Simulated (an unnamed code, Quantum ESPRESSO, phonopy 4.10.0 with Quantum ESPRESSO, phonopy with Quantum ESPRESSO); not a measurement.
# Tm (P6_3/mmc): zone-centre modes from displaced atoms

Is this structure of Tm (P6_3/mmc) stable at the zone centre?

Calculated with Quantum ESPRESSO 7.5; DFT PBE, scalar-relativistic, plane waves, PseudoDojo norm-conserving, 4f in core pseudopotentials (first level).

## 1. The starting structure

The structure is hexagonal, space group P6_3/mmc (No. 194). Conventional cell: a = 3.538 Å, b = 3.538 Å, c = 5.555 Å, α = 90.00°, β = 90.00°, γ = 120.00°. Tm has 12 Tm at 3.45 to 3.54 Å nearest.

## 2. A first look

A cheap run with smearing and empty bands tells whether the crystal has a gap, which sets the smearing width and the k meshes later on.

This step: DFT PBE, scalar-relativistic, plane waves, norm-conserving pseudopotentials, 4f in core (unnamed code).

input.yaml reads:

```yaml
crystal:
  lattice:
    - [3.5375, 0.0, 0.0]
    - [-1.76875, 3.06356487, 0.0]
    - [0.0, 0.0, 5.5546]
  atoms:
    - { symbol: Tm, position: [0.33333333, 0.66666667, 0.25] }
    - { symbol: Tm, position: [0.66666667, 0.33333333, 0.75] }
kpoints:
  mp_grid: { grid: [6, 6, 4] }
hamiltonian:
  xc: pbe
  pseudopotentials:
    kind: nc
    paw: { Tm: "pseudopotentials/pbe/nc/lanthanide_3plus/Tm.nc.paw" }
scf:
  occupations: { method: gaussian, width: 0.1 }
output:
  forces: true
  stress: true
  eigenvalues: true
```

On the command line:

```bash
dft run input.yaml --threads 2 --pin off --max-ram 5120MiB --backend cpu --events-out ev --progress --plain --runs-dir out
```

Then come: the level's own cell, Quantum ESPRESSO PBE; forces on displaced atoms, Quantum ESPRESSO PBE (own cell); from forces to phonons, Quantum ESPRESSO PBE (own cell). Settings of the main run: X PBE, P PseudoDojo norm-conserving, 4f in core, cutoff 42 Ry, smearing width 0.00735 Ry, 15×15×8 k-mesh, own relaxed cell on, 1×1×1 supercell, displacement 0.02 Å, n displaced cells 1.

Q: Predict the highest optical zone-centre mode (first level).

With Quantum ESPRESSO PBE the optical modes of Tm at the zone centre run from 69 to 118 cm⁻¹, so it is stable at Γ. These are harmonic frequencies at zero temperature: anharmonic shifts and linewidths and thermal expansion are left out. Spin-orbit coupling is left out, which can matter for the heavy elements here.

```
highest optical zone-centre mode (no LO-TO term) (first level) : 118.2 cm⁻¹
```

In a metal the frequencies hang on the k mesh and the smearing, most of all near Kohn anomalies. The 4f electrons are frozen in the core as for a trivalent ion, so their moments and any magnetic order are left out.

Measured cost (PBE, Tm, 2 atoms), on 2 threads of Arm Neoverse V2, shared host:

| program | run | k-mesh | cutoff | supercell | wall time |
| --- | --- | --- | --- | --- | --- |
| unnamed code | SCF | 6×6×4 | 680.3 eV | – | 0.87 s |

[Host names and launcher messages were left out of these logs when they were recorded.]

[Logs are printed without paths, hosts, clocks, repeated set-up lines and the standing remarks that a program may print on its own settings, such as how far it seeks lower states.]

[Hosts, paths, dates, database ids (printed as entryN), source tags and the programs' standing remarks are cut or masked in the printed files.]
